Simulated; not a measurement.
# Sr_Sc in Sc2Si2O7 (C2/m), charge 0

Wanted: the geometry of Sr_Sc at charge 0 in Sc2Si2O7 (C2/m), and the states that it brings. We take a cell of 88 host atoms with 1 Sc taken out and 1 Sr put in.

Program: an electronic-structure code. Level of theory: plane-wave PAW DFT, PBEsol; relaxation and single points of a defect supercell. Results are calculated unless marked as measured.

### 1. Set-up

The cell holds 88 atoms: 15 Sc, 16 Si, 56 O and 1 Sr. Its edges and angles: a = 10.679 Å, b = 10.679 Å, c = 9.390 Å, α = 97.6°, β = 97.6°, γ = 105.3°. It derives from Sc2Si2O7 (space group C2/m). Nearest the centre at fractional (0.655, 0.345, 0.500): Sr56 at 0.00 Å, O5 at 2.07 Å, O83 at 2.07 Å, O65 at 2.09 Å, O55 at 2.09 Å, O52 at 2.17 Å, O62 at 2.17 Å, Sc57 at 3.23 Å.

Screening for the image-charge correction: ε∞ = principal values (3.42, 3.63, 3.74), ε0 = principal values (9.15, 10.01, 12.25), computed on the host (DFPT, PBEsol).

The cell's shortest repeat is 9.4 Å.

The run is spin-polarised, with the moment locked to 1 μB.

### 2. Relaxation, PBEsol

Each atom starts 0.08 Å or so off its site in a random direction: a symmetric start keeps its symmetry, and would miss off-centre moves and Jahn–Teller distortions. Forces are taken at the zone centre alone. The electron count is odd, so at least one spin is unpaired; this run locks the moment at 1 μB.

File q0_M1.relax/input.yaml:

```yaml
crystal:
  lattice:
    - [6.47940647, -8.4892219, -0.00147621]
    - [6.47940647, 8.4892219, -0.00147621]
    - [-2.05694992, 0.0, 9.16228642]
  atoms:
    - { symbol: Sc, position: [0.15477578, 0.34522422, 0.0] }
    - { symbol: Sc, position: [0.34522422, 0.15477578, 0.0] }
    - { symbol: Si, position: [0.11304912, 0.11304912, 0.20363986] }
    - { symbol: Si, position: [0.38695088, 0.38695088, 0.29636014] }
    - { symbol: O, position: [0.46119842, 0.30237877, 0.39406996] }
    - { symbol: O, position: [0.19762123, 0.03880158, 0.10593004] }
    - { symbol: O, position: [0.03880158, 0.19762123, 0.10593004] }
    - { symbol: O, position: [0.30237877, 0.46119842, 0.39406996] }
    - { symbol: O, position: [0.0, 0.0, 0.25] }
    - { symbol: O, position: [0.30154538, 0.30154538, 0.13928552] }
    - { symbol: O, position: [0.19845462, 0.19845462, 0.36071448] }
    - { symbol: Sc, position: [0.15477578, 0.34522422, 0.5] }
    - { symbol: Sc, position: [0.34522422, 0.15477578, 0.5] }
    - { symbol: Si, position: [0.11304912, 0.11304912, 0.70363986] }
    - { symbol: Si, position: [0.38695088, 0.38695088, 0.79636014] }
    - { symbol: O, position: [0.46119842, 0.30237877, 0.89406996] }
    - { symbol: O, position: [0.19762123, 0.03880158, 0.60593004] }
    - { symbol: O, position: [0.03880158, 0.19762123, 0.60593004] }
    - { symbol: O, position: [0.30237877, 0.46119842, 0.89406996] }
    - { symbol: O, position: [0.0, 0.0, 0.75] }
    - { symbol: O, position: [0.30154538, 0.30154538, 0.63928552] }
    - { symbol: O, position: [0.19845462, 0.19845462, 0.86071448] }
    - { symbol: Sc, position: [0.15477578, 0.84522422, 0.0] }
    - { symbol: Sc, position: [0.34522422, 0.65477578, 0.0] }
    - { symbol: Si, position: [0.11304912, 0.61304912, 0.20363986] }
    - { symbol: Si, position: [0.38695088, 0.88695088, 0.29636014] }
    - { symbol: O, position: [0.46119842, 0.80237877, 0.39406996] }
    - { symbol: O, position: [0.19762123, 0.53880158, 0.10593004] }
    - { symbol: O, position: [0.03880158, 0.69762123, 0.10593004] }
    - { symbol: O, position: [0.30237877, 0.96119842, 0.39406996] }
    - { symbol: O, position: [0.0, 0.5, 0.25] }
    - { symbol: O, position: [0.30154538, 0.80154538, 0.13928552] }
    - { symbol: O, position: [0.19845462, 0.69845462, 0.36071448] }
    - { symbol: Sc, position: [0.15477578, 0.84522422, 0.5] }
    - { symbol: Sc, position: [0.34522422, 0.65477578, 0.5] }
    - { symbol: Si, position: [0.11304912, 0.61304912, 0.70363986] }
    - { symbol: Si, position: [0.38695088, 0.88695088, 0.79636014] }
    - { symbol: O, position: [0.46119842, 0.80237877, 0.89406996] }
    - { symbol: O, position: [0.19762123, 0.53880158, 0.60593004] }
    - { symbol: O, position: [0.03880158, 0.69762123, 0.60593004] }
    - { symbol: O, position: [0.30237877, 0.96119842, 0.89406996] }
    - { symbol: O, position: [0.0, 0.5, 0.75] }
    - { symbol: O, position: [0.30154538, 0.80154538, 0.63928552] }
    - { symbol: O, position: [0.19845462, 0.69845462, 0.86071448] }
    - { symbol: Sc, position: [0.65477578, 0.34522422, 0.0] }
    - { symbol: Sc, position: [0.84522422, 0.15477578, 0.0] }
    - { symbol: Si, position: [0.61304912, 0.11304912, 0.20363986] }
    - { symbol: Si, position: [0.88695088, 0.38695088, 0.29636014] }
    - { symbol: O, position: [0.96119842, 0.30237877, 0.39406996] }
    - { symbol: O, position: [0.69762123, 0.03880158, 0.10593004] }
    - { symbol: O, position: [0.53880158, 0.19762123, 0.10593004] }
    - { symbol: O, position: [0.80237877, 0.46119842, 0.39406996] }
    - { symbol: O, position: [0.5, 0.0, 0.25] }
    - { symbol: O, position: [0.80154538, 0.30154538, 0.13928552] }
    - { symbol: O, position: [0.69845462, 0.19845462, 0.36071448] }
    - { symbol: Sr, position: [0.65477578, 0.34522422, 0.5] }
    - { symbol: Sc, position: [0.84522422, 0.15477578, 0.5] }
    - { symbol: Si, position: [0.61304912, 0.11304912, 0.70363986] }
    - { symbol: Si, position: [0.88695088, 0.38695088, 0.79636014] }
    - { symbol: O, position: [0.96119842, 0.30237877, 0.89406996] }
    - { symbol: O, position: [0.69762123, 0.03880158, 0.60593004] }
    - { symbol: O, position: [0.53880158, 0.19762123, 0.60593004] }
    - { symbol: O, position: [0.80237877, 0.46119842, 0.89406996] }
    - { symbol: O, position: [0.5, 0.0, 0.75] }
    - { symbol: O, position: [0.80154538, 0.30154538, 0.63928552] }
    - { symbol: O, position: [0.69845462, 0.19845462, 0.86071448] }
    - { symbol: Sc, position: [0.65477578, 0.84522422, 0.0] }
    - { symbol: Sc, position: [0.84522422, 0.65477578, 0.0] }
    - { symbol: Si, position: [0.61304912, 0.61304912, 0.20363986] }
    - { symbol: Si, position: [0.88695088, 0.88695088, 0.29636014] }
    - { symbol: O, position: [0.96119842, 0.80237877, 0.39406996] }
    - { symbol: O, position: [0.69762123, 0.53880158, 0.10593004] }
    - { symbol: O, position: [0.53880158, 0.69762123, 0.10593004] }
    - { symbol: O, position: [0.80237877, 0.96119842, 0.39406996] }
    - { symbol: O, position: [0.5, 0.5, 0.25] }
    - { symbol: O, position: [0.80154538, 0.80154538, 0.13928552] }
    - { symbol: O, position: [0.69845462, 0.69845462, 0.36071448] }
    - { symbol: Sc, position: [0.65477578, 0.84522422, 0.5] }
    - { symbol: Sc, position: [0.84522422, 0.65477578, 0.5] }
    - { symbol: Si, position: [0.61304912, 0.61304912, 0.70363986] }
    - { symbol: Si, position: [0.88695088, 0.88695088, 0.79636014] }
    - { symbol: O, position: [0.96119842, 0.80237877, 0.89406996] }
    - { symbol: O, position: [0.69762123, 0.53880158, 0.60593004] }
    - { symbol: O, position: [0.53880158, 0.69762123, 0.60593004] }
    - { symbol: O, position: [0.80237877, 0.96119842, 0.89406996] }
    - { symbol: O, position: [0.5, 0.5, 0.75] }
    - { symbol: O, position: [0.80154538, 0.80154538, 0.63928552] }
    - { symbol: O, position: [0.69845462, 0.69845462, 0.86071448] }
  host:
    repeats: [2, 2, 2]
    atoms:
      - { symbol: Sc, position: [0.30955155, 0.69044845, 0.0] }
      - { symbol: Sc, position: [0.69044845, 0.30955155, 0.0] }
      # ... 9 more atoms of the perfect host
basis:
  ecutwfc: 420
  xc_grid: 2
hamiltonian:
  xc: pbesol
kpoints:
  mp_grid: { grid: [1, 1, 1] }
magnetization:
  spin_polarized: true
  initial_magnetization: 1
  spin_locking: { lock_magnetization: hard }
scf:
  occupations: { method: fixed }
  max_iter: 60
output:
  forces: true
  charged_corrections:
    epsilon: [[3.73, 0.0, 0.05], [0.0, 3.63, 0.0], [0.05, 0.0, 3.43]]
    static_epsilon: [[12.14, 0.0, -0.56], [0.0, 10.01, 0.0], [-0.56, 0.0, 9.26]]
    defect_position: [0.654838, 0.345162, 0.5]
relax:
  f_tol: 0.02
  max_steps: 80
  random_displacement: { amplitude: 0.08, seed: 6618 }
checkpoint:
  write: "../q0_M1.relax.run"
  compress: false
  write_wavefunctions: true
  write_every: 100000
```

Launch:

```console
$ dft run input.yaml --threads 4 --pin off --max-ram 6594MiB --backend cpu --events-out ev --progress --plain --runs-dir out
```

Numbers of over 12 decimals in the logs are rounded to 6 here.

Log:

```text
[... repeated set-up lines and file paths are left out, and long positions are rounded to six places ...]
Engine: dft, aarch64-unknown-linux-gnu
Pseudopotentials: kind: paw
Pseudopotential: Sc, paw, valence charge 11, recommended cutoff 420 eV (normal), Sc.paw
Pseudopotential: Si, paw, valence charge 4, recommended cutoff 420 eV (normal), Si.paw
Pseudopotential: O, paw, valence charge 6, recommended cutoff 420 eV (normal), O.paw
Pseudopotential: Sr, paw, valence charge 10, recommended cutoff 420 eV (normal), Sr.paw
Functional definition: PBEsol
  exchange = pbesol_x
  correlation = pbesol_c
Crystal: 88 atoms, lattice volume = 1007.894 Å³
Basis set: ecut = 420 eV, 19713 PW (Γ), exchange–correlation on 144×144×128 points (8 copies of the dense FFT grid, shifted against one another)
Bands: 376, of which v1, the nominal top of the filled ones, is band 288 counted from 1 (287 counted from 0)
Symmetry: 1 space group operations
k-points: 1
Non-local potential: Sc, projectors of the file, l = 0: 3, l = 1: 2, l = 2: 3, l = 3: 1
Non-local potential: Si, projectors of the file, l = 0: 2, l = 1: 2, l = 2: 2
Non-local potential: O, projectors of the file, l = 0: 2, l = 1: 2, l = 2: 1
Non-local potential: Sr, projectors of the file, l = 0: 3, l = 1: 2, l = 2: 2
PAW form: soft (Blöchl's): semilocal exchange-correlation on the pseudo side does not see the compensation charge
PAW frozen core: Sc, regenerated for the run's functional, and the local potential with it (the file was generated under x = pbe(κ = 0.804, μ = 0.219515), c = pbe(β = 0.066725))
PAW frozen core: Si, regenerated for the run's functional, and the local potential with it (the file was generated under x = pbe(κ = 0.804, μ = 0.219515), c = pbe(β = 0.066725))
PAW frozen core: O, regenerated for the run's functional, and the local potential with it (the file was generated under x = pbe(κ = 0.804, μ = 0.219515), c = pbe(β = 0.066725))
PAW frozen core: Sr, regenerated for the run's functional, and the local potential with it (the file was generated under x = pbe(κ = 0.804, μ = 0.219515), c = pbe(β = 0.066725))
PAW one-centre angular grid: Sc, 590 points (default); XC on 64 Gauss nodes
PAW one-centre angular grid: Si, 110 points (default); XC on 64 Gauss nodes
PAW one-centre angular grid: O, 110 points (default); XC on 64 Gauss nodes
PAW one-centre angular grid: Sr, 110 points (default); XC on 64 Gauss nodes
Initial density: superposition of atomic densities (chi_scale 0.1, normalization cell, long waves kept (reshape's long-wave potential 0.11 eV rms))
Starting moments: Σ|m| = 1 μB on 88 of 88 sites
Initial wavefunctions: pseudopotential atomic-orbital guess
Functional: x = pbesol(κ = 0.804, μ = 0.123457), c = pbesol(β = 0.046)
SCF iter   1: F=—  HF=-76676.269892 eV  |F-HF|=—  |Δ(HF+E_count)|=         —  Δρ=4.47e-2 (↑4.32e-2 ↓4.47e-2)  dr2=1.15e2  dr2_m=3.34e-1  M=1.000 μB ∫|m|=1.045 μB  β_m=0.30  ethr=3.10e-3  ⟨swp⟩=5.0  Hψ=2708  notcnv=0  defer=156
preconditioner: auto → Resta (q_TF=auto, 2.485 Å⁻¹)  ε∞=5.4  [insulator: Δε(μ)=0.037 eV  Ē_g=11.839 eV  n_scr=262 (ndim 8)  ℏωp=24.9 eV  f_vac=0.000  ε∞_Penn≈5.4]
spin=Collinear: Resta preconditioning applied to the charge; magnetization (m = ρ↑ − ρ↓) channel mixes plain (no charge-response kernel on spin).
SCF iter   2: F=—  HF=-76655.780294 eV  |F-HF|=—  |Δ(HF+E_count)|=    2.05e1  Δρ=2.96e-2 (↑2.78e-2 ↓2.96e-2)  dr2=5.44e1  dr2_m=2.35e-1  M=1.000 μB ∫|m|=1.072 μB  β_m=0.53  ethr=3.10e-3  ⟨swp⟩=2.0  Hψ=1232  notcnv=0  defer=168
SCF iter   3: F=—  HF=-76644.156574 eV  |F-HF|=—  |Δ(HF+E_count)|=    1.16e1  Δρ=2.96e-2 (↑1.45e-2 ↓2.96e-2)  dr2=2.03e1  dr2_m=8.79e-1  M=1.000 μB ∫|m|=1.177 μB  β_m=0.47  ethr=3.10e-3  ⟨swp⟩=3.5  Hψ=1923  notcnv=0  defer=171
SCF iter   4: F=—  HF=-76641.057021 eV  |F-HF|=—  |Δ(HF+E_count)|=    3.10e0  Δρ=1.37e-2 (↑6.35e-3 ↓1.37e-2)  dr2=3.39e0  dr2_m=3.03e-1  M=1.000 μB ∫|m|=1.170 μB  β_m=0.56  ethr=3.10e-3  ⟨swp⟩=2.0  Hψ=1227  notcnv=0  defer=171
SCF iter   5: F=—  HF=-76640.860991 eV  |F-HF|=—  |Δ(HF+E_count)|=   1.96e-1  Δρ=1.50e-2 (↑5.11e-3 ↓1.50e-2)  dr2=4.36e0  dr2_m=4.12e-1  M=1.000 μB ∫|m|=1.160 μB  β_m=0.52  ethr=5.90e-4  ⟨swp⟩=2.5  Hψ=1223  notcnv=0  defer=171
SCF iter   6: F=—  HF=-76640.738482 eV  |F-HF|=—  |Δ(HF+E_count)|=   1.23e-1  Δρ=8.23e-3 (↑2.01e-3 ↓8.23e-3)  dr2=1.12e0  dr2_m=1.50e-1  M=1.000 μB ∫|m|=1.147 μB  β_m=0.55  ethr=5.90e-4  ⟨swp⟩=2.0  Hψ=949  notcnv=0  defer=171
SCF iter   7: F=—  HF=-76640.845012 eV  |F-HF|=—  |Δ(HF+E_count)|=   1.07e-1  Δρ=1.21e-2 (↑1.97e-3 ↓1.21e-2)  dr2=2.20e0  dr2_m=2.84e-1  M=1.000 μB ∫|m|=1.162 μB  β_m=0.40  ethr=1.95e-4  ⟨swp⟩=2.5  Hψ=967  notcnv=0  defer=172
SCF iter   8: F=—  HF=-76640.719196 eV  |F-HF|=—  |Δ(HF+E_count)|=   1.26e-1  Δρ=5.40e-3 (↑1.19e-3 ↓5.40e-3)  dr2=4.85e-1  dr2_m=5.81e-2  M=1.000 μB ∫|m|=1.134 μB  β_m=0.36  ethr=1.95e-4  ⟨swp⟩=2.0  Hψ=1121  notcnv=0  defer=171
SCF iter   9: F=—  HF=-76640.691790 eV  |F-HF|=—  |Δ(HF+E_count)|=   2.74e-2  Δρ=2.95e-3 (↑7.93e-4 ↓2.95e-3)  dr2=1.41e-1  dr2_m=2.32e-2  M=1.000 μB ∫|m|=1.127 μB  β_m=0.49  ethr=8.44e-5  ⟨swp⟩=2.0  Hψ=609  notcnv=0  defer=168
[...]
relax step   1: F+E_penalty+E_count = -76640.69277641 eV  Δ(F+E_penalty+E_count) = +0.000e0 eV  max|allowed force component| = 7.418e0 eV/Å  Δτ_max = 0.0000 Å  (20 SCF iters, dr2 threshold 1.00e-5 eV, accepted)
[...]
relax step   2: F+E_penalty+E_count = -76647.79167083 eV  Δ(F+E_penalty+E_count) = -7.099e0 eV  max|allowed force component| = 4.347e0 eV/Å  Δτ_max = 0.1948 Å  (11 SCF iters, dr2 threshold 1.00e-4 eV, accepted)
relax step   3: F+E_penalty+E_count = -76651.09551797 eV  Δ(F+E_penalty+E_count) = -3.304e0 eV  max|allowed force component| = 8.849e-1 eV/Å  Δτ_max = 0.1992 Å  (14 SCF iters, dr2 threshold 1.00e-4 eV, accepted)
relax step   4: F+E_penalty+E_count = -76651.44196278 eV  Δ(F+E_penalty+E_count) = -3.464e-1 eV  max|allowed force component| = 3.665e-1 eV/Å  Δτ_max = 0.2000 Å  (13 SCF iters, dr2 threshold 4.89e-5 eV, accepted)
relax step   5: F+E_penalty+E_count = -76651.55912358 eV  Δ(F+E_penalty+E_count) = -1.172e-1 eV  max|allowed force component| = 7.514e-1 eV/Å  Δτ_max = 0.2000 Å  (15 SCF iters, dr2 threshold 8.39e-6 eV, accepted)
relax step   6: F+E_penalty+E_count = -76651.59883991 eV  Δ(F+E_penalty+E_count) = -3.972e-2 eV  max|allowed force component| = 2.273e-1 eV/Å  Δτ_max = 0.0486 Å  (10 SCF iters, dr2 threshold 9.68e-5 eV, accepted)
relax step   7: F+E_penalty+E_count = -76651.61057341 eV  Δ(F+E_penalty+E_count) = -1.173e-2 eV  max|allowed force component| = 8.610e-2 eV/Å  Δτ_max = 0.0248 Å  (12 SCF iters, dr2 threshold 4.72e-6 eV, accepted)
relax step   8: F+E_penalty+E_count = -76651.61273893 eV  Δ(F+E_penalty+E_count) = -2.166e-3 eV  max|allowed force component| = 2.355e-2 eV/Å  Δτ_max = 0.0120 Å  (11 SCF iters, dr2 threshold 6.78e-7 eV, accepted)
[...]
relax step   9: F+E_penalty+E_count = -76651.61305558 eV  Δ(F+E_penalty+E_count) = -3.166e-4 eV  max|allowed force component| = 1.269e-2 eV/Å  Δτ_max = 0.0049 Å  (11 SCF iters, accepted)
NSCF: frozen V_eff on 1 k-points
the band table was solved once a step of the walk had ended and its energy, with any forces and stress, was formed, with the checks that follow a solve (3278 applications of the Hamiltonian). They found nothing against the state; [...]
SCF converged after 11 iterations
Stability checked in part: among states of this total moment the steps that led to this state did not find it unstable. No probe was made; neither looks for a lower state of another moment (fixed_total_moment; see scf.lower_state_search)
Magnetization: 1.0000 μB (288.0000 up, 287.0000 down)
Absolute magnetization: 1.1369 μB (∫|ρ↑−ρ↓|, with the PAW one-centre terms)
Spin contamination: 0.0009 ħ² per cell (⟨S²⟩ above its minimum at these occupations)
Per-site moments (μB) at R_I (Å): [(-0.000528762, 0.840554), (-0.00053775, 0.852584), (-0.000439491, 0.665971), [... 85 left out ...]
Free energy (F): -76651.613056 eV
Harris-Foulkes:  -76651.613056 eV  (|F-HF|=6.26e-10)
Internal energy: -76651.613056 eV  (E = F + TS)
E sigma→0 (E₀):  -76651.613056 eV
Fermi energy:    6.246229 (↑ 6.183206, ↓ 6.246229) eV
--- Per-component energies (eV) ---
  E_band       = -3135.157112
  E_kinetic    = 14843.441999
  E_local      = -35771.054140  (includes V_loc(G=0)·N_el)
  E_nonlocal   = 4485.719124
  E_hartree    = 12647.571432
  E_xc         = -6746.286416
  E_vxc        = -8167.457912  (∫ρ·V_xc dr)
  E_paw        = -33150.428081  (= ΣΔE_a)
  E_vpaw       = -3821.090636  (= ΣTr[D̂ρ^β])
  E_aug_tail   = 0.141456  (compensation charges beyond the density's cutoff)
  E_ewald      = -32965.269246
  E_core_change = 4.550816  (= ΣΔE_core)
  E_smearing   = -0.000000  (= −TS)
  E_closure    = 0.000000  (closes the sum)
  Σ components = -76651.613056   (vs F -76651.613056, Δ=0.00e0)
--- Forces (eV/Å), atoms counted from 1 ---
  atom   1  Sc     0.00116606    -0.00682657     0.00017322
  atom   2  Sc     0.00071488     0.00338302     0.00285010
  [... 2 atoms left out ...]
  atom   5  O      0.00114836     0.00066633    -0.00078922
  [... 42 atoms left out ...]
  atom  48  Si    -0.00012888     0.00450522     0.00266615
  [... 3 atoms left out ...]
  atom  52  O     -0.00042857    -0.00364473     0.00066580
  [... 2 atoms left out ...]
  atom  55  O     -0.00067445    -0.00155148    -0.00264344
  atom  56  Sr    -0.00170496     0.00179432    -0.00067998
  atom  57  Sc    -0.00209227    -0.01214472     0.00046485
  atom  58  Si    -0.00047303     0.00421194    -0.00492314
  [... 3 atoms left out ...]
  atom  62  O      0.00110127    -0.00371377    -0.00201563
  [... 2 atoms left out ...]
  atom  65  O     -0.00070005     0.00012730     0.00187685
  [... 17 atoms left out ...]
  atom  83  O      0.00187926    -0.00138297     0.00056260
  [... 5 atoms left out ...]
  max |Σ_I F_I| component: 2.14e-5 eV/Å
--- Band table (eV) ---
  k-point 0 ↑: bands = ["-41.0549", "-41.0042", "-41.0034", "-41.0013", [... 368 left out ...] "14.9889", "15.0339", "15.1495", "15.2813"]
  k-point 0 ↓: bands = ["-41.0558", "-41.0049", "-41.0041", "-41.0018", [... 368 left out ...] "14.9971", "15.0418", "15.1568", "15.2910"]
--- Relaxed structure (9 steps of the walk, 9 accepted, 0 SCFs on fresh bases) ---
  F+E_penalty+E_count = -76651.61305558 eV   max|allowed force component| = 1.269e-2 eV/Å
  atoms:
    - { symbol: Sc, position: [0.153140, 0.347447, -0.007146] }
    - { symbol: Sc, position: [0.344577, 0.155729, -0.001785] }
    [... 2 atoms left out ...]
    - { symbol: O, position: [0.424768, 0.270463, 0.370434] }
    [... 42 atoms left out ...]
    - { symbol: Si, position: [0.892341, 0.390673, 0.293140] }
    [... 3 atoms left out ...]
    - { symbol: O, position: [0.823035, 0.482086, 0.387567] }
    [... 2 atoms left out ...]
    - { symbol: O, position: [0.700870, 0.192202, 0.355007] }
    - { symbol: Sr, position: [0.638557, 0.360205, 0.499921] }
    - { symbol: Sc, position: [0.841193, 0.157417, 0.499778] }
    - { symbol: Si, position: [0.607911, 0.106255, 0.706460] }
    [... 3 atoms left out ...]
    - { symbol: O, position: [0.516533, 0.175601, 0.612061] }
    [... 2 atoms left out ...]
    - { symbol: O, position: [0.806523, 0.297722, 0.644655] }
    [... 17 atoms left out ...]
    - { symbol: O, position: [0.728213, 0.574169, 0.629214] }
    [... 5 atoms left out ...]
```

It took 3.4 min on 4 threads of Arm Neoverse V2, shared host; peak memory 2.4 GiB; 13 min of CPU time.

Relaxation path:

| step | energy less that of the first step (eV) | largest force component (eV/Å) |
| --- | --- | --- |
| 1 | 0.0000 | 7.4181 |
| 2 | -7.0989 | 4.3472 |
| 3 | -10.4027 | 0.8849 |
| 4 | -10.7492 | 0.3665 |
| 5 | -10.8663 | 0.7514 |
| 6 | -10.9061 | 0.2273 |
| 7 | -10.9178 | 0.0861 |
| 8 | -10.9200 | 0.0235 |
| 9 | -10.9203 | 0.0127 |

The atoms that moved most (Å, from the sites as typed, ahead of the random displacement, the mean shift of all atoms taken out):

| atom | dx | dy | dz | length |
| --- | --- | --- | --- | --- |
| O83 | 0.388 | 0.041 | 0.215 | 0.446 |
| O5 | -0.386 | 0.039 | -0.215 | 0.443 |
| O86 | 0.031 | -0.227 | -0.195 | 0.300 |
| O31 | 0.010 | -0.244 | -0.174 | 0.300 |
| O75 | -0.031 | -0.226 | 0.195 | 0.299 |
| O64 | -0.010 | -0.243 | 0.174 | 0.299 |
| O52 | 0.291 | 0.003 | -0.058 | 0.297 |
| O62 | -0.291 | 0.003 | 0.058 | 0.297 |

The largest force component ends at 0.0127 eV/Å, within the tolerance of 0.02 eV/Å. The energy fell by 10.92 eV, counted from the randomly displaced start.

Neighbours of Sr56 at the end:

| atom | distance (Å) |
| --- | --- |
| O5 | 2.325 |
| O83 | 2.326 |
| O65 | 2.395 |
| O55 | 2.395 |
| O52 | 2.501 |
| O62 | 2.501 |
| O86 | 3.030 |
| O75 | 3.032 |

(Part 1 of 2 ends here.)

[Logs are printed without paths, hosts, clocks, repeated set-up lines and the standing remarks that a program may print on its own settings, such as how far it seeks lower states.]

[Hosts, paths, dates, database ids (printed as entryN), source tags and the programs' standing remarks are cut or masked in the printed files.]

[A defect's name tells the site on which it was built; relaxed atoms can leave that site.]

[For some hosts the program warned that the k-mesh of the response run may be too coarse for force constants and the static dielectric constant; such warnings are not shown here.]
